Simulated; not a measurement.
# CaO (Fm-3m): Ge_Ca, q = 0, part 2 of 2

Wanted: the geometry of Ge_Ca at charge 0 in CaO (Fm-3m), and the states that it brings. We take a cell of 54 host atoms with 1 Ca taken out and 1 Ge put in.

Plane-wave PAW DFT, r2SCAN; relaxation and single points of a defect supercell.

So far: The structure; Relaxing the atoms, r2SCAN.

## 3. Levels and charges at this geometry

Level of this step: plane-wave PAW DFT, r2SCAN; single point of a neutral defect supercell on the structure relaxed with r2SCAN; PAW set soft_1.

Defect states can disperse in a cell of this size, so the energy is taken again at a 2×2×2 shifted mesh, on the relaxed structure. This run also reports how far each state near the gap is spread.

The sampling is now a 2×2×2 shifted mesh.

q0.point/input.yaml

```yaml
crystal:
  checkpoint: "../q0.relax.run"
  host: checkpoint
basis:
  ecutwfc: 500
  xc_grid: 2
hamiltonian:
  xc: r2scan
  pseudopotentials: { kind: paw, paw: { folder: soft_1 } }
kpoints:
  mp_grid: { grid: [2, 2, 2], shift: [0.5, 0.5, 0.5] }
scf:
  occupations: { method: fermi_dirac, width: 0.01 }
  max_iter: 80
output:
  forces: true
  eigenvalues: true
  charged_corrections:
    epsilon: 3.85
    static_epsilon: 16.67
    defect_position: [0.666667, 0.666667, 0.333333]
  eigenstates: { localisation: true }
  populations: true
  band_densities: [{ bands: [v1, v1] }, { bands: [c1, c1] }]
  write_density: true
  write_potential: true
  volumetric_format: npy
checkpoint:
  read: "../q0.relax.run"
  write: "../q0.point.run"
  compress: false
  write_wavefunctions: false
  write_every: 100000
```

Started as:

```sh
dft run input.yaml --threads 4 --pin off --max-ram 15073MiB --backend cpu --events-out ev --progress --plain --runs-dir out
```

Numbers of over 12 decimals in the logs are rounded to 6 here.

What it wrote:

```text
[...]
crystal.checkpoint: the structure is that of <dir>, a `relax` run, at its step 10: its result, under r2scan at a charge of 0 e; 54 atoms read, 0 with a starting moment; crystal.structure_sha256 for this input is
[...]
Crystal: 54 atoms, lattice volume = 744.345 Å³
Basis set: ecut = 500 eV, 18883 PW (Γ), exchange–correlation on 150×150×150 points (8 copies of the dense FFT grid, shifted against one another)
Bands: 272, of which v1, the nominal top of the filled ones, is band 218 counted from 1 (217 counted from 0)
Symmetry: 1 space group operations
[...]
k-points: 4 of 8 (time reversal used)
[...]
SCF iter   6: F=-67116.644708 eV  HF=-67116.644708 eV  |F-HF|=1.57e-8  |Δ(HF+E_count)|=   1.69e-7  Δρ=2.35e-6  dr2=2.55e-8  dr2_τ=3.82e-9  ethr=2.29e-11  ⟨swp⟩=21.0  Hψ=10019  notcnv=0
SCF 1 converged in 6 iterations: F = -67116.644708 eV  dr2 = 2.55e-8
[...]
SCF converged after 6 iterations
Free energy (F): -67116.644708 eV
[...]
Internal energy: -67116.644708 eV  (E = F + TS)
E sigma→0 (E₀):  -67116.644708 eV
Fermi energy:    10.392087 eV
[...]
--- Forces (eV/Å), atoms counted from 1 ---
  atom   1  Ca    -0.00674301    -0.00685688    -0.00946395
  atom   2  O     -0.00923996    -0.01053376     0.00051687
  [... 25 atoms left out ...]
  atom  28  O     -0.01573569    -0.01634055    -0.03109179
  [... 3 atoms left out ...]
  atom  32  O     -0.02160416    -0.05052503    -0.00577299
  [... 1 atom left out ...]
  atom  34  O      0.02758867     0.00819086     0.01496046
  atom  35  Ca    -0.00891851    -0.00312433     0.00912141
  [... 8 atoms left out ...]
  atom  44  O     -0.04766500    -0.02055219    -0.00861167
  [... 1 atom left out ...]
  atom  46  O      0.00745052     0.02979031     0.01579382
  atom  47  Ca    -0.00184053    -0.00718950     0.00920668
  [... 2 atoms left out ...]
  atom  50  O      0.01009203     0.00793236     0.04792046
  atom  51  Ge     0.02126235     0.01965947    -0.02441856
  [... 1 atom left out ...]
  atom  53  Ca     0.00000543     0.00182673     0.00360752
  [... 1 atom left out ...]
  max |Σ_I F_I| component: 1.53e-2 eV/Å
--- Band table (eV) ---
[...]
[... further k-points left out ...]
--- Löwdin populations: 54 sites ---
  site symbol       q [e]
     0     Ca      8.3344
     1      O      7.3663
  [... 25 atoms left out ...]
    27      O      7.3218
  [... 3 atoms left out ...]
    31      O      7.1528
  [... 1 atom left out ...]
    33      O      7.3215
    34     Ca      8.3337
  [... 8 atoms left out ...]
    43      O      7.1535
  [... 1 atom left out ...]
    45      O      7.3216
    46     Ca      8.3337
  [... 2 atoms left out ...]
    49      O      7.1524
    50     Ge     13.4814
  [... 1 atom left out ...]
    52     Ca      8.3339
  [... 1 atom left out ...]
  spilling = 0.017635 (of n_electrons = 436.000000)
--- Band densities, each state counted as filled ---
  window                                       electrons  max residual (eV)  cut levels
  bands: [v1, v1]                               2.000000             1.7e-9           0
  bands: [c1, c1]                               2.000000             1.5e-4           0
```

It took 1.8 min on 4 threads of Arm Neoverse V2, shared host; peak memory 4.7 GiB; 6.8 min of CPU time.

Under r2SCAN at a 2×2×2 shifted mesh the largest force component on this structure is 0.05 eV/Å.

From eigenstates.tsv, first k-point; energies on the run's zero. The participation number counts the atoms that a state is spread over, of 54; bands count from 0.

```tsv
spin	band	energy (eV)	occupation	participation	largest share on	share
both	212	7.066	2.00	16.5	O46	0.14
both	213	7.100	2.00	14.6	O46	0.15
both	214	7.165	2.00	24.4	O28	0.11
both	215	7.317	2.00	26.7	O28	0.07
both	216	7.329	2.00	24.7	O46	0.08
both	217	8.806	2.00	6.9	Ge51	0.29
both	218	12.151	0.00	45.1	Ca5	0.03
both	219	12.174	0.00	44.5	Ca1	0.03
both	220	12.177	0.00	44.5	Ca27	0.03
both	221	12.607	0.00	42.2	Ca7	0.04
both	222	12.633	0.00	42.9	Ca19	0.05
```

Under r2SCAN at the first k-point of a 2×2×2 shifted mesh, the highest filled state is spread over 7 of 54 atoms, and the lowest empty one, 3.35 eV above it, is spread over 45 of 54 atoms.

Löwdin populations of the atoms near the centre, and their excess over far atoms of the same element, which can also hold differences between inequivalent host sites (the log counts sites from 0):

```tsv
atom	distance from the centre (Å)	electrons	excess
Ge51	0.33	13.481	-
O44	2.27	7.153	-0.214
O50	2.28	7.152	-0.215
O32	2.28	7.153	-0.214
O46	2.59	7.322	-0.046
O28	2.59	7.322	-0.045
O34	2.60	7.322	-0.046
Ca53	3.31	8.334	-0.002
```

Smooth density of the highest filled band in the ac plane at fractional y = 0.667, through the centre, with atoms of Ca and Ge within 0.45 Å of it.

Ten even steps from '_' (-0.36 Å⁻³) to '@' (0.23 Å⁻³), each cell a mean:
```
**********************************************************
**********************************************************
**********************************************************
**********************************************************
**********************************************************
**********************************************************
**********************************************************
**********************************************************
**********************************************************
**********************************************************
**********************************************************
**********************************************************
**********************************************************
********************************########******************
********************************##@@@@@@%%##**************
********************************##@@%%**%%%%##************
**********************************####..__####************
************************************####++####************
**********************************************************
**********************************************************
**********************************************************
**********************************************************
**********************************************************
**********************************************************
```
Columns run along a (10.2 Å), rows up along c (10.2 Å). Atoms in or near the plane, at fractional coordinates: Ca at (0.01, 0.99), Ca at (0.00, 0.34), Ca at (0.00, 0.66), Ca at (0.33, 0.00), Ca at (0.34, 0.34), Ca at (0.34, 0.66), Ca at (0.67, 0.99), Ge at (0.68, 0.29), Ca at (0.67, 0.66).

Smooth density of the lowest empty band in the ac plane at fractional y = 0.667, through the centre, with atoms of Ca and Ge within 0.45 Å of it.

Values in units of 1e-2 Å⁻³, 13 rows by 16 columns, each cell a mean:
```
0.8 0.7 0.4 0.3 0.6 0.9 0.9 0.5 0.3 0.5 0.8 0.9 0.5 0.2 0.3 0.6
0.4 0.3 0.3 0.3 0.3 0.3 0.3 0.3 0.3 0.3 0.3 0.4 0.4 0.2 0.2 0.2
0.3 0.3 0.2 0.2 0.3 0.3 0.2 0.2 0.2 0.4 0.3 0.2 0.3 0.3 0.3 0.4
0.8 0.4 0.3 0.3 0.7 0.7 0.4 0.2 0.2 0.6 0.8 0.5 0.3 0.3 0.6 0.9
1.0 0.8 0.3 0.3 0.6 0.8 0.7 0.4 0.3 0.5 0.8 0.8 0.4 0.3 0.4 0.9
0.6 0.6 0.3 0.2 0.2 0.4 0.5 0.3 0.2 0.2 0.3 0.6 0.4 0.2 0.2 0.3
0.3 0.3 0.3 0.3 0.3 0.3 0.3 0.2 0.1 0.1 0.1 0.2 0.3 0.3 0.2 0.2
0.6 0.3 0.3 0.4 0.7 0.7 0.3 0.2 0.1 0.0 0.0 0.1 0.2 0.3 0.6 0.7
1.0 0.6 0.3 0.3 0.8 0.9 0.7 0.3 0.1 0.1 0.1 0.1 0.1 0.2 0.4 0.9
0.7 0.6 0.3 0.2 0.3 0.7 0.7 0.4 0.2 0.2 0.2 0.1 0.1 0.1 0.2 0.5
0.3 0.3 0.3 0.3 0.3 0.3 0.3 0.3 0.2 0.2 0.2 0.2 0.2 0.1 0.2 0.3
0.3 0.2 0.2 0.3 0.5 0.4 0.3 0.2 0.3 0.4 0.4 0.3 0.2 0.2 0.3 0.5
0.8 0.4 0.3 0.4 0.9 1.0 0.7 0.3 0.3 0.6 0.9 0.8 0.4 0.3 0.5 0.9
```
Columns run along a (10.2 Å), rows up along c (10.2 Å). Atoms in or near the plane, at fractional coordinates: Ca at (0.01, 0.99), Ca at (0.00, 0.34), Ca at (0.00, 0.66), Ca at (0.33, 0.00), Ca at (0.34, 0.34), Ca at (0.34, 0.66), Ca at (0.67, 0.99), Ge at (0.68, 0.29), Ca at (0.67, 0.66).

Valence density in the ac plane at fractional y = 0.667, through the centre, with atoms of Ca and Ge within 0.45 Å of it. It is the smooth field of the valence electrons, not physical close to the nuclei.

Values in e/Å³, 13 rows by 16 columns, each cell a mean:
```
 4  2  0  0  1  4  3  0  0  0  3  4  1  0  0  2
 0  0  0  0  0  0  0  0  0  0  0  0  0  0  0  0
 0  0  0  0  0  0  0  0  0  0  0  0  0  0  0  0
 2  0  0  0  2  3  1  0  0  1  3  1  0  0  1  3
 5  1  0  0  2  5  3  0  0  1  5  4  1  0  0  3
 1  1  0  0  0  1  1  0  0  0  1  1  0  0  0  0
 0  0  0  0  0  0  0  0  0  0  0  0  0  0  0  0
 1  0  0  0  2  2  0  0  0  0  0  0  0  0  1  2
 5  1  0  0  2  6  2  0  0  1  9  8  0  0  1  4
 2  1  0  0  0  2  2  0  0  0  4 12  1  0  0  1
 0  0  0  0  0  0  0  0  0  0  0  0  0  0  0  0
 0  0  0  0  1  0  0  0  0  0  0  0  0  0  0  1
 4  1  0  0  3  5  1  0  0  2  5  2  0  0  1  4
```
Columns run along a (10.2 Å), rows up along c (10.2 Å). Atoms in or near the plane, at fractional coordinates: Ca at (0.01, 0.99), Ca at (0.00, 0.34), Ca at (0.00, 0.66), Ca at (0.33, 0.00), Ca at (0.34, 0.34), Ca at (0.34, 0.66), Ca at (0.67, 0.99), Ge at (0.68, 0.29), Ca at (0.67, 0.66).

From the caveats of place-levels on the r2SCAN run of this state at a 2×2×2 shifted mesh, each cut to its opening words:

- charge 0: its alignment with the host at atomic sites is doubtful: the cell is too small to show whether the defect's potential has decayed: take a larger one
- charge 0: the far atoms show a dipole or second moment of the defect's charge, for which the correction takes or leaves out 0.093 eV: further moments aren't read, and [...]

## 4. Summary of results

```yaml
charge: 0
total_moment: none, the run has no spin polarisation
energy_gained_in_the_first_finished_relaxation_of_this_state_as_set_up: 0.74 eV, from the randomly displaced start
largest_displacement_from_the_ideal_sites: 0.33 Å
neighbours_of_ge51: O 2.09, O 2.09, O 2.09, O 2.80, O 2.80, O 2.80 Å
move_of_ge51_off_its_site: 0.33 Å
highest_filled_state_at_the_first_k_point: spread over 7 of 54 atoms
lowest_empty_state_at_the_first_k_point: 3.35 eV above it, spread over 45 of 54 atoms
```

**Reading.** At charge 0 the cell relaxes by 0.74 eV from its start (a figure that depends in part on that start) in its first finished relaxation; after the last one (r2SCAN) atoms stand up to 0.33 Å from the ideal sites; at the first k-point the highest filled state is spread over 7 of 54 atoms and the lowest empty one lies 3.35 eV above it. place-levels (r2SCAN) holds charge 0 at 0 μB, and puts (+1/0) at 1.74 eV (no change of the lowest state) and (0/−1) at 4.37 eV (with band filling) above the valence top, with a gap of 4.20 eV. The energy fell by 0.737 eV from the randomly displaced start; against the sites as typed, Ge51 ends farthest off, by 0.33 Å, once the mean shift is taken out. What this leaves open: r2SCAN makes the gap too small and tends to spread out bound carriers.

[Logs are printed without paths, hosts, clocks, repeated set-up lines and the standing remarks that a program may print on its own settings, such as how far it seeks lower states.]

[Hosts, paths, dates, database ids (printed as entryN), source tags and the programs' standing remarks are cut or masked in the printed files.]

[A defect's name tells the site on which it was built; relaxed atoms can leave that site.]

[For some hosts the program warned that the k-mesh of the response run may be too coarse for force constants and the static dielectric constant; such warnings are not shown here.]
